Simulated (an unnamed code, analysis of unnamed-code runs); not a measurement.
# A defect in a sheet: V_Al-H2 in monolayer AlClO, part 2 of 3

Question: what does V_Al-H2 cost in monolayer AlClO, which spin state does it take, and where do its states lie against the vacuum level? Model: a cell of 96 host atoms with 1 Al taken out and 2 H put in, with vacuum above and below.

unnamed code; plane-wave PAW DFT, PBEsol; supercells relaxed in a periodic cell with vacuum, the primitive cell and the final single points with the Coulomb interaction cut along the normal.

So far. Step 4 (Band edges against the vacuum level): The band edges were searched for over the zone, on the density of this mesh. The valence top lies 7.84 eV and the conduction bottom 1.95 eV below the vacuum level: a gap of 5.89 eV.

## Step 5: Relaxing the neutral defect

Level of this step: plane-wave PAW DFT, PBEsol, fully periodic cell with vacuum; relaxation of a defect in a monolayer at fixed charge, a uniform background where charged (unnamed code).

Atoms start from random displacements, so no symmetry is imposed. The relaxation runs in a plain periodic cell, 19 Å high against 37 Å with the cut-off, with 14 Å between the perfect sheet and its image; that is cheaper, but a defect with a dipole feels the field of its images there. The electron count is odd, and the moment is held at 1 μB.

Contents of q0_M1.relax/input.yaml:

```yaml
crystal:
  lattice:
    - [14.54964073, 0.0, 0.0]
    - [0.0, 12.5550175, 0.0]
    - [0.0, 0.0, 19.0]
  atoms:
    - { symbol: Al, position: [0.0, 0.0, 0.5433281] }
    - { symbol: Al, position: [0.125, 0.125, 0.4566719] }
[... 6 atom lines left out ...]
    - { symbol: Cl, position: [0.25, 0.375, 0.63159448] }
[... 5 atom lines left out ...]
    - { symbol: Cl, position: [0.25, 0.625, 0.63159448] }
[... 10 atom lines left out ...]
    - { symbol: Al, position: [0.375, 0.125, 0.4566719] }
    - { symbol: Cl, position: [0.5, 0.125, 0.63159448] }
[... 3 atom lines left out ...]
    - { symbol: Al, position: [0.25, 0.25, 0.5433281] }
    - { symbol: Al, position: [0.375, 0.375, 0.4566719] }
    - { symbol: Cl, position: [0.5, 0.375, 0.63159448] }
    - { symbol: Cl, position: [0.375, 0.25, 0.36840552] }
    - { symbol: O, position: [0.375, 0.25, 0.52039506] }
    - { symbol: O, position: [0.25, 0.375, 0.47960494] }
    - { symbol: Al, position: [0.25, 0.5, 0.5433281] }
    - { symbol: Al, position: [0.375, 0.625, 0.4566719] }
    - { symbol: Cl, position: [0.5, 0.625, 0.63159448] }
    - { symbol: Cl, position: [0.375, 0.5, 0.36840552] }
    - { symbol: O, position: [0.375, 0.5, 0.52039506] }
    - { symbol: O, position: [0.25, 0.625, 0.47960494] }
    - { symbol: Al, position: [0.25, 0.75, 0.5433281] }
[... 1 atom line left out ...]
    - { symbol: Cl, position: [0.5, 0.875, 0.63159448] }
    - { symbol: Cl, position: [0.375, 0.75, 0.36840552] }
    - { symbol: O, position: [0.375, 0.75, 0.52039506] }
[... 2 atom lines left out ...]
    - { symbol: Al, position: [0.625, 0.125, 0.4566719] }
[... 3 atom lines left out ...]
    - { symbol: O, position: [0.5, 0.125, 0.47960494] }
    - { symbol: Al, position: [0.5, 0.25, 0.5433281] }
    - { symbol: Al, position: [0.625, 0.375, 0.4566719] }
    - { symbol: Cl, position: [0.75, 0.375, 0.63159448] }
    - { symbol: Cl, position: [0.625, 0.25, 0.36840552] }
    - { symbol: O, position: [0.625, 0.25, 0.52039506] }
    - { symbol: O, position: [0.5, 0.375, 0.47960494] }
    - { symbol: Al, position: [0.625, 0.625, 0.4566719] }
    - { symbol: Cl, position: [0.75, 0.625, 0.63159448] }
    - { symbol: Cl, position: [0.625, 0.5, 0.36840552] }
    - { symbol: O, position: [0.625, 0.5, 0.52039506] }
    - { symbol: O, position: [0.5, 0.625, 0.47960494] }
    - { symbol: Al, position: [0.5, 0.75, 0.5433281] }
    - { symbol: Al, position: [0.625, 0.875, 0.4566719] }
[... 1 atom line left out ...]
    - { symbol: Cl, position: [0.625, 0.75, 0.36840552] }
    - { symbol: O, position: [0.625, 0.75, 0.52039506] }
    - { symbol: O, position: [0.5, 0.875, 0.47960494] }
[... 6 atom lines left out ...]
    - { symbol: Al, position: [0.75, 0.25, 0.5433281] }
[... 4 atom lines left out ...]
    - { symbol: O, position: [0.75, 0.375, 0.47960494] }
    - { symbol: Al, position: [0.75, 0.5, 0.5433281] }
[... 4 atom lines left out ...]
    - { symbol: O, position: [0.75, 0.625, 0.47960494] }
    - { symbol: Al, position: [0.75, 0.75, 0.5433281] }
[... 5 atom lines left out ...]
    - { symbol: H, position: [0.443999, 0.5, 0.52644916] }
    - { symbol: H, position: [0.556001, 0.5, 0.52644916] }
basis:
  ecutwfc: 420
  xc_grid: 2
hamiltonian:
  xc: pbesol
kpoints:
  mp_grid: { grid: [1, 1, 1] }
magnetization:
  spin_polarized: true
  initial_magnetization: 1
  spin_locking: { lock_magnetization: hard }
scf:
  occupations: { method: fixed }
  max_iter: 60
output:
  forces: true
relax:
  f_tol: 0.02
  max_steps: 80
  random_displacement: { amplitude: 0.03, seed: 9870 }
```

On the command line:

```console
> dft run input.yaml --threads 4 --pin off --max-ram 10362MiB --backend cpu --events-out ev --progress --plain --runs-dir out
```

Numbers of over 12 decimals in the logs are rounded to 6 here.

Output:

```text
[...]
Crystal: 97 atoms, lattice volume = 3470.749 Å³
Basis set: ecut = 420 eV, 67739 PW (Γ), exchange–correlation on 200×180×256 points (8 copies of the dense FFT grid, shifted against one another)
Bands: 353, of which v1, the nominal top of the filled ones, is band 256 counted from 1 (255 counted from 0)
Symmetry: 1 space group operations
k-points: 1
[...]
Starting moments: Σ|m| = 1 μB on 97 of 97 sites
[...]
SCF iter   1: F=—  HF=-68378.115414 eV  |F-HF|=—  |Δ(HF+E_count)|=         —  Δρ=3.43e-2 (↑3.37e-2 ↓3.43e-2)  dr2=1.69e2  dr2_m=1.69e-1  M=1.000 μB ∫|m|=1.033 μB  β_m=0.30  ethr=3.10e-3  ⟨swp⟩=7.0  Hψ=2742  notcnv=0  defer=186
[...]
spin=Collinear: Resta preconditioning applied to the charge; magnetization (m = ρ↑ − ρ↓) channel mixes plain (no charge-response kernel on spin).
SCF iter   2: F=—  HF=-68333.407028 eV  |F-HF|=—  |Δ(HF+E_count)|=    4.47e1  Δρ=1.28e-2 (↑1.25e-2 ↓1.28e-2)  dr2=2.37e1  dr2_m=8.92e-2  M=1.000 μB ∫|m|=1.256 μB  β_m=0.37  ethr=3.10e-3  ⟨swp⟩=4.5  Hψ=1438  notcnv=0  defer=189
[...]
SCF iter  12: F=-68326.345861 eV  HF=-68326.345861 eV  |F-HF|=6.00e-8  |Δ(HF+E_count)|=   4.32e-7  Δρ=1.25e-6 (↑1.25e-6 ↓1.23e-6)  dr2=9.92e-8  dr2_m=1.03e-8  M=1.000 μB ∫|m|=1.084 μB  ethr=2.11e-10  ⟨swp⟩=3.0  Hψ=1235  notcnv=0
SCF 1 converged in 12 iterations: F = -68326.345861 eV  dr2 = 9.92e-8
[...]
relax step   1: F+E_penalty+E_count = -68326.34586136 eV  Δ(F+E_penalty+E_count) = +0.000e0 eV  max|allowed force component| = 1.973e0 eV/Å  Δτ_max = 0.0000 Å  (12 SCF iters, dr2 threshold 1.00e-5 eV, accepted)
[...]
relax step   2: F+E_penalty+E_count = -68327.17790833 eV  Δ(F+E_penalty+E_count) = -8.320e-1 eV  max|allowed force component| = 1.024e0 eV/Å  Δτ_max = 0.1947 Å  (9 SCF iters, dr2 threshold 1.00e-4 eV, accepted)
relax step   3: F+E_penalty+E_count = -68327.71026415 eV  Δ(F+E_penalty+E_count) = -5.324e-1 eV  max|allowed force component| = 1.460e0 eV/Å  Δτ_max = 0.1913 Å  (7 SCF iters, dr2 threshold 6.55e-5 eV, accepted)
relax step   4: F+E_penalty+E_count = -68328.06677058 eV  Δ(F+E_penalty+E_count) = -3.565e-1 eV  max|allowed force component| = 1.453e0 eV/Å  Δτ_max = 0.1969 Å  (7 SCF iters, dr2 threshold 1.00e-4 eV, accepted)
relax step   5: F+E_penalty+E_count = -68328.23555097 eV  Δ(F+E_penalty+E_count) = -1.688e-1 eV  max|allowed force component| = 6.064e-1 eV/Å  Δτ_max = 0.1060 Å  (8 SCF iters, dr2 threshold 1.00e-4 eV, accepted)
relax step   6: F+E_penalty+E_count = -68328.33280755 eV  Δ(F+E_penalty+E_count) = -9.726e-2 eV  max|allowed force component| = 4.181e-1 eV/Å  Δτ_max = 0.1920 Å  (7 SCF iters, dr2 threshold 6.41e-5 eV, accepted)
relax step   7: F+E_penalty+E_count = -68328.29018124 eV  Δ(F+E_penalty+E_count) = +4.263e-2 eV  max|allowed force component| = 3.849e-1 eV/Å  Δτ_max = 0.0602 Å  (8 SCF iters, dr2 threshold 3.04e-5 eV, rejected (line search))
relax step   8: F+E_penalty+E_count = -68328.35177579 eV  Δ(F+E_penalty+E_count) = -1.897e-2 eV  max|allowed force component| = 4.349e-2 eV/Å  Δτ_max = 0.0293 Å  (11 SCF iters, accepted)
relax step   9: F+E_penalty+E_count = -68328.35258237 eV  Δ(F+E_penalty+E_count) = -8.066e-4 eV  max|allowed force component| = 2.467e-2 eV/Å  Δτ_max = 0.0108 Å  (9 SCF iters, accepted)
[...]
relax step  10: F+E_penalty+E_count = -68328.35289706 eV  Δ(F+E_penalty+E_count) = -3.147e-4 eV  max|allowed force component| = 8.939e-3 eV/Å  Δτ_max = 0.0053 Å  (8 SCF iters, accepted)
SCF converged after 8 iterations
Stability checked in part: among states of this total moment the steps that led to this state did not find it unstable. No probe was made; neither looks for a lower state of another moment (fixed_total_moment; see scf.lower_state_search)
Magnetization: 1.0000 μB (256.0000 up, 255.0000 down)
Absolute magnetization: 1.0799 μB (∫|ρ↑−ρ↓|, with the PAW one-centre terms)
[...]
Per-site moments (μB) at R_I (Å): [(-2.1375607731282985e-7, 0.767013), (-1.5901736938497216e-6, 0.768777), (8.54282765004331e-5, 0.947817), [... 94 left out ...]
Free energy (F): -68328.352897 eV
[...]
Internal energy: -68328.352897 eV  (E = F + TS)
E sigma→0 (E₀):  -68328.352897 eV
Fermi energy:    -3.086274 (↑ -3.088135, ↓ -3.086274) eV
[...]
--- Forces (eV/Å), atoms counted from 1 ---
  atom   1  Al    -0.00014391     0.00076883     0.00497630
  atom   2  Al     0.00111702     0.00196218     0.00144006
  [... 29 atoms left out ...]
  atom  32  Al     0.00042911    -0.00030754     0.00576174
  atom  33  Cl     0.00031029    -0.00295135     0.00050500
  [... 4 atoms left out ...]
  atom  38  Al     0.00013777     0.00217889     0.00488114
  atom  39  Cl    -0.00019023     0.00179981     0.00039475
  [... 1 atom left out ...]
  atom  41  O     -0.00174443    -0.00190033    -0.00144544
  [... 18 atoms left out ...]
  atom  60  O     -0.00098264     0.00067579     0.00047308
  [... 3 atoms left out ...]
  atom  64  O      0.00519081    -0.00012776     0.00125261
  atom  65  O      0.00073683    -0.00083520    -0.00021852
  [... 30 atoms left out ...]
  atom  96  H      0.00510607     0.00164453     0.00370019
  atom  97  H     -0.00684631     0.00042032     0.00207587
  max |Σ_I F_I| component: 2.13e-5 eV/Å
--- Relaxed structure (10 steps of the walk, 9 accepted, 0 SCFs on fresh bases) ---
  F+E_penalty+E_count = -68328.35289706 eV   max|allowed force component| = 8.939e-3 eV/Å
  atoms:
    - { symbol: Al, position: [-3.293181976391246e-5, 9.38993975264839e-5, 0.542373] }
    - { symbol: Al, position: [0.124809, 0.124843, 0.455337] }
    [... 29 atoms left out ...]
    - { symbol: Al, position: [0.378730, 0.372455, 0.456450] }
    - { symbol: Cl, position: [0.499929, 0.370074, 0.633554] }
    [... 4 atoms left out ...]
    - { symbol: Al, position: [0.378763, 0.627691, 0.456551] }
    - { symbol: Cl, position: [0.499976, 0.631017, 0.633820] }
    [... 1 atom left out ...]
    - { symbol: O, position: [0.372878, 0.500041, 0.522294] }
    [... 18 atoms left out ...]
    - { symbol: O, position: [0.499957, 0.358751, 0.473220] }
    [... 3 atoms left out ...]
    - { symbol: O, position: [0.627041, 0.500050, 0.522327] }
    - { symbol: O, position: [0.499963, 0.641425, 0.473355] }
    [... 30 atoms left out ...]
    - { symbol: H, position: [0.417231, 0.499606, 0.561577] }
    - { symbol: H, position: [0.582755, 0.499723, 0.561656] }
```

Wall time 9.3 min (4 threads of Arm Neoverse V1, shared host); peak memory 5.4 GiB; 37 min of CPU time.

In the next tables energies count from the displaced start, and moves from the positions in the input.

Step by step:

```
step  energy less that of the first step (eV)  largest force component (eV/Å)
   1                                   0.0000                          1.9732
   2                                  -0.8320                          1.0235
   3                                  -1.3644                          1.4605
   4                                  -1.7209                          1.4529
   5                                  -1.8897                          0.6064
   6                                  -1.9869                          0.4181
   7                                  -1.9443                          0.3849
   8                                  -2.0059                          0.0435
   9                                  -2.0067                          0.0247
  10                                  -2.0070                          0.0089
```

Relaxation step 7 was tried and not accepted.

The atoms that moved most (Å, from the sites as typed, ahead of the random displacement, the mean shift of all atoms taken out):

```
atom      dx      dy      dz  length
 H97   0.390  -0.005   0.671   0.776
 H96  -0.389  -0.006   0.670   0.775
 O60   0.000  -0.205  -0.119   0.237
 O65   0.000   0.205  -0.116   0.236
Cl39   0.000   0.074   0.045   0.087
Cl34  -0.070  -0.024  -0.017   0.076
Cl58   0.070  -0.023  -0.017   0.076
Cl69   0.069   0.023  -0.016   0.075
```

The atoms nearest to the centre after the run:

```
atom  distance (Å)
 H96         1.361
 H97         1.361
 O64         1.852
 O41         1.853
 O60         2.059
 O65         2.059
Cl33         2.581
Cl39         2.594
```

With the common shift of the atoms taken out, the largest displacement is 0.78 Å, and the sheet with its defect is 0.07 Å thicker than the perfect one.

(Continued in part 3 of 3.)

[Logs are printed without paths, hosts, clocks, repeated set-up lines and the standing remarks that a program may print on its own settings, such as how far it seeks lower states.]

[Hosts, paths, dates, database ids (printed as entryN), source tags and the programs' standing remarks are cut or masked in the printed files.]

[Maps of the electrostatic potential energy from the unnamed code leave out the sawtooth potential of an applied field or a dipole correction, so their vacuum need not be flat.]
